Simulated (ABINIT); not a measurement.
# Selenium (P3_121, 3 atoms a cell): G0W0 with and without spin-orbit coupling, part 2 of 2

Aim: spinor G0W0 for Selenium (P3_121, 3 atoms a cell) beside the scalar-relativistic result.

ABINIT 10.8.3; PBE and many-body steps on it, plane waves. Known limits of the many-body steps: not at the basis limit; screening head approximate; no spin-orbit coupling in some runs; coarse k mesh.

So far. Step 4 (Scalar-relativistic): The gap on the mesh goes from 1.26 eV to 1.88 eV, a correction of +0.62 eV. Step 5 (Empty states on the mesh, 3×3×2 mesh, 202 bands): On this mesh the gap is 1.137 eV.

## (7) With spin-orbit coupling

This step: G0W0 on PBE with spin-orbit coupling, plane waves, norm-conserving pseudopotentials.

run.abi

```
acell 3*1.0 Angstrom
rprim 
  4.366199999998 0.000000000000 0.000000000000
  -2.183099999999 3.781240118002 0.000000000000
  0.000000000000 0.000000000000 4.953600000000
ntypat 1
znucl 34
natom 3
typat 1 1 1
xred 
  0.225400000000 0.000000000000 0.333333333333
  0.000000000000 0.225400000000 0.666666666667
  0.774600000000 0.774600000000 -0.000000000000
pp_dirpath "pseudos"
pseudos "Se.upf"
ecut 48
nspinor 2
ngkpt 3 3 2
nshiftk 1
shiftk 0 0 0
kptopt 1
chksymbreak 0
istwfk *1
occopt 1
irdwfk 1
optdriver 4
nband 184
gwcalctyp 0
ecutsigx 48
symsigma 0
nkptgw 2
kptgw 
  0.3333333333 0.3333333333 0.5000000000
  0.0000000000 0.0000000000 0.0000000000
bdgw 
  69 75
  69 76
ecuteps 3.6
irdscr 1
ppmodel 1
indata_prefix "in"
outdata_prefix "out"
tmpdata_prefix "tmp"
```

On the command line:

```bash
$ OMP_NUM_THREADS=1 mpirun -n 8 abinit run.abi > log
```

Numbers of over 12 decimals in the logs are rounded to 6 here.

The log of the run:

```text
.Version 10.8.3 of ABINIT. v10.8.2 released Aug 2026.

 Symmetries : space group P3_1 2 1 (#152); Bravais hP (primitive hexag.)
[... echo of the input left out ...]
== DATASET  1 ==================================================================
-   mpi_nproc: 8, omp_nthreads: 1 (-1 if OMP is not activated)

--- !DatasetInfo
iteration_state: {dtset: 1, }
dimensions: {natom: 3, nkpt: 6, mband: 184, nsppol: 1, nspinor: 2, nspden: 1, mpw: 8799, }
cutoff_energies: {ecut:  48.0, pawecutdg:  -1.0, }
electrons: {nelect:   7.20000000E+01, charge:   0.00000000E+00, occopt:   1.00000000E+00, tsmear:   1.00000000E-02, }

 SIGMA: Calculation of the GW corrections

 Based on a program developped by R.W. Godby, V. Olevano, G. Onida, and L. Reining.
 Incorporated in ABINIT by V. Olevano, G.-M. Rignanese, and M. Torrent.
.Using double precision arithmetic ; gwpc =  8

[... cell and pseudopotentials left out ...]
--------------------------------------------------------------------------------

 ==== K-mesh for the wavefunctions ====
 Number of points in the irreducible wedge :     6
[... list of points left out ...]
 Together with  6 symmetry operations and time-reversal symmetry
 yields    18 points in the full Brillouin Zone.

 ==== Q-mesh for screening function ====
 Number of points in the irreducible wedge :     6
[... list of points left out ...]
 Together with  6 symmetry operations and time-reversal symmetry
 yields    18 points in the full Brillouin Zone.

 vcoul_init : cutoff-mode = AUXILIARY_FUNCTION
 q-points for optical limit:   1
     1)      0.000010    0.000020    0.000030
 setmesh: FFT mesh size selected  =    45x   45x   60
          total number of points  =       121500

 Number of electrons calculated from density =   72.0000; Expected =   72.0000
[...]
number of omega for Sigma on real axis              0
 max omega for Sigma on real axis  [eV]           0.00
 zcut for avoiding poles [eV]                     0.10

 EPSILON^-1 parameters (SCR file):
 dimension of the eps^-1 matrix on file            175
 dimension of the eps^-1 matrix used               175
 number of plane-waves for wavefunctions          8795
 number of bands                                   184
 number of q-points in IBZ                           6
 number of frequencies                               2
 number of real frequencies                          1
 number of imag frequencies                          1

 matrix elements of self-energy operator (all in [eV])

 Perturbative Calculation

--- !SelfEnergy_ee
iteration_state: {dtset: 1, }
kpoint     : [   0.333,    0.333,    0.500, ]
spin       : 1
KS_gap     :    1.137
QP_gap     :    1.752
Delta_QP_KS:    0.615
data: !SigmaeeData |
     Band     E0 <VxcDFT>   SigX SigC(E0)      Z dSigC/dE  Sig(E)    E-E0       E
       69   3.985 -14.657 -16.671   2.171   0.788  -0.269 -14.533   0.123   4.108
       70   3.985 -14.657 -16.673   2.172   0.788  -0.269 -14.534   0.123   4.108
       71   4.166 -14.621 -16.473   2.025   0.789  -0.267 -14.484   0.137   4.303
[...]
--- !SelfEnergy_ee
iteration_state: {dtset: 1, }
kpoint     : [   0.000,    0.000,    0.000, ]
spin       : 1
KS_gap     :    2.238
QP_gap     :    3.008
Delta_QP_KS:    0.770
data: !SigmaeeData |
     Band     E0 <VxcDFT>   SigX SigC(E0)      Z dSigC/dE  Sig(E)    E-E0       E
[...]
75   6.241 -14.127  -9.699  -3.400   0.791  -0.265 -13.315   0.812   7.054
       76   6.241 -14.127  -9.697  -3.403   0.791  -0.265 -13.314   0.813   7.054

== END DATASET(S) ==============================================================
================================================================================

 -outvars: echo values of variables after computation  --------
           etotal      0.0000000000E+00
            nband         184
             nkpt           6
          spgroup         152
 [... the other variables as echoed above ...]

 Calculation completed.
```

Run time: 88 s. Hardware: 8 MPI ranks of Arm Neoverse N1, shared host; peak memory 3.4 GiB.

Numbers from this step:

| Item | Value |
| --- | --- |
| G0W0 gap on the points computed | 1.752 eV |
| starting gap on the mesh | 1.137 eV |
| k of the valence top | 0.3333, 0.3333, 0.5 |
| k of the conduction bottom | 0.3333, 0.3333, 0.5 |
| Z at the valence top | 0.789 |
| Z at the conduction bottom | 0.793 |
| least direct G0W0 gap on the computed points | 1.752 eV |

Against G0W0 in ABINIT (3×3×2 mesh, 92 bands, screening to 98 eV, Godby-Needs plasmon pole), the gap moves by −0.132 eV.

## (8) The runs together

Times are wall times on 8 MPI ranks of Arm Neoverse N1, shared host, good to a factor of about two. A run's time includes the screening step that it read.

```tsv
run	mesh	bands	screening cutoff (eV)	DFT gap (eV)	gap on the mesh (eV)	direct (eV)	ε∞ used	time
scalar-relativistic	3×3×2	92	98	1.261	1.884	1.884	19.34	40 s
with spin-orbit coupling	3×3×2	184	98	1.137	1.752	1.752	19.96	7.6 min
```

## (9) Results

```
scalar-relativistic      : 1.884 eV
with spin-orbit coupling : 1.752 eV
known limits             : not at the basis limit; screening head approximate; no spin-orbit coupling in some runs; coarse k mesh
```

In words: With spin-orbit coupling: −0.132 eV against scalar-relativistic, −0.124 eV of it in the start. Against experiment, by with spin-orbit coupling: the gap of 1.75 eV lies +0.07 eV from the measured 1.68 eV (electronic, 78 K, 2023); the gap of 1.75 eV lies −0.20 eV from the measured 1.95 ± 0.04 eV (optical, 2017). An exciton line or allowed optical edge lies below the quasiparticle gap by the binding energy; a forbidden edge can push the onset above it. These are gaps on the mesh, at modest bands and cutoff. The calculation has static nuclei and no excitons; a measured gap holds zero-point and thermal motion, which mostly lowers it. Bands and cutoff are finite, so the gap is not at the basis limit. The miss can reach some tenths of an eV and take either sign; the mesh is an error of its own. In the G0W0 runs levels were corrected at 2 k points alone, so a gap called «on the mesh» is the least over those, and an edge elsewhere would be missed. The 3×3×2 mesh is coarse for this cell, which bears on the long-range parts of exchange and screening. The long-wavelength limit of the screening leaves out the non-local commutator, which shifts ε∞.

[Paths, hosts, dates, memory and timing lines, banners, echoed tables and standing remarks are left out of the program output.]

[Logs are printed without paths, hosts, clocks, repeated set-up lines and the standing remarks that a program may print on its own settings, such as how far it seeks lower states.]

[Runs of the session that timed out or met a known fault of the program may be left out.]

[Hosts, paths, dates, database ids (printed as entryN), source tags and the programs' standing remarks are cut or masked in the printed files.]

[G0W0 gaps are taken among the corrected bands and points alone; a level outside them can change the order at an edge.]

[Where the unnamed code stands beside ABINIT at settings called matched, ABINIT's density can come from a denser mesh and the files from another edition; pairs whose starting gaps differed by over 0.03 eV were left out, so agreement reads better than it is.]
